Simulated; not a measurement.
InP (F-43m), computed twice by G0W0.

```xyz
2
Lattice="0.0000 2.9343 2.9343 2.9343 0.0000 2.9343 2.9343 2.9343 0.0000" Properties=species:S:1:pos:R:3 pbc="T T T"
In    0.0000    0.0000    0.0000
P     1.4672    1.4672    1.4672
```

The cell and positions come from the Crystallography Open Database and are kept as given unless a step says otherwise.

The first (start PBE, 8×8×8 mesh, 210 empty bands, screening to 150 eV, hard PAW files; 1 × NVIDIA H100 80GB HBM3 (shared by 6 runs) with 3 threads of AMD EPYC 7R13 (Zen 3), shared host) gave, on its mesh: starting gap 0.69 eV, G0W0 gap 1.21 eV, RPA ε∞ (mean) 14.26, 55 s.

Q: The second changes mesh from 8×8×8 to 10×10×10. What does it give?

It gave: starting gap 0.69 eV, G0W0 gap 1.22 eV, RPA ε∞ (mean) 12.10, 1.9 min. The G0W0 gap moves by +0.01 eV, +0.0004 eV from the start and +0.01 eV from the correction. Σc changes by −0.05 eV at the valence top and +0.09 eV at the conduction bottom, and Σx − Vxc between them by −0.13 eV.

Limits: not at the basis limit; no spin-orbit coupling.

[Paths, hosts, dates, memory and timing lines, banners, echoed tables and standing remarks are left out of the program output.]

[Logs are printed without paths, hosts, clocks, repeated set-up lines and the standing remarks that a program may print on its own settings, such as how far it seeks lower states.]

[Runs of the session that timed out or met a known fault of the program may be left out.]

[Cells called generated may have been cut or substituted from an entry of the Crystallography Open Database or the Materials Project.]

[Hosts, paths, dates, database ids (printed as entryN), source tags and the programs' standing remarks are cut or masked in the printed files.]
